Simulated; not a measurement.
# ZnS (Wurtzite-2H, P6_3mc): energy less the reference against strain, fitted and tested on a withheld row

The database entry behind the starting cell differs from later determinations by our own check (about 0.4 % short), so it need not match the best structure at ambient conditions.

System: ZnS (Wurtzite-2H, P6_3mc), 2 S and 2 Zn in the cell. From the study “ZnS (Wurtzite-2H, P6_3mc): modes against biaxial strain in the (0001) plane, that of a and b”.

Method: DFT LDA, scalar-relativistic, plane waves, PAW; PAW set soft_1. Settings shared by all rows: cutoff 420 eV. The PAW files were made for PBE; the program adapts parts of them to the functional of the run, but their partial waves stay those of PBE, an approximation that was not tested in this session. Only the zone centre was solved, so an instability at another wavevector cannot show here.

Stress is positive in compression; energies are extrapolated to zero smearing, and E0 is that at rest; the axis is the normal of the plane; the edges not held and the atoms are relaxed in each cell.

Computed values, one withheld:

| strain (%) | energy less the reference (meV/atom) |
| --- | --- |
| -4 | ? |
| -3 | 18.66 |
| -2 | 8.18 |
| -1 | 2.01 |
| 0 | 0.00 |
| 1 | 1.96 |
| 2 | 7.69 |
| 3 | 16.99 |
| 4 | 29.62 |

Q: What energy less the reference should the row at strain = -4 % hold? Fit a suitable law to the other rows.

**Law.** Counted from rest, the energy starts with the square of the strain, and a cubic term holds the first anharmonic part. In symbols, E = c2 x² + c3 x³, x in %, with energy less the reference in meV/atom.

**Fit.** Least squares on 7 rows gives c2 = 1.9794 and c3 = -0.031725.

| strain (%) | computed | fit | computed − fit |
| --- | --- | --- | --- |
| -3 | 18.66 | 18.671 | -0.011 |
| -2 | 8.18 | 8.171 | 0.009 |
| -1 | 2.01 | 2.011 | -0.001 |
| 1 | 1.96 | 1.948 | 0.012 |
| 2 | 7.69 | 7.664 | 0.026 |
| 3 | 16.99 | 16.958 | 0.032 |
| 4 | 29.62 | 29.640 | -0.020 |

The cubic term is negative, so stretching costs less than compression of the same size.

**Prediction.** At strain = -4 % the law predicts 33.701 meV/atom. The computed value is 33.60 meV/atom, 0.101 below the prediction. The row lies beyond the fitted rows, so this is an extrapolation. The miss is 5.4 times the rms residual of the fit, 0.019.

Wall times in the study that this comes from, which may hold more runs than are used here (LDA, ZnS, 4 atoms, cutoff 420 eV), all on 8 threads of Intel Xeon at 2.70GHz, shared host:

| run | k-mesh | runs | wall time |
| --- | --- | --- | --- |
| cell relaxation | 9×9×6 | 1 | 13 s |
| cell relaxation | 12×12×8 | 9 | 7 to 21 s each |
| DFPT phonons | 12×12×8 | 9 | 94 s to 2.3 min each |

[Hosts, paths, dates, database ids (printed as entryN), source tags and the programs' standing remarks are cut or masked in the printed files.]
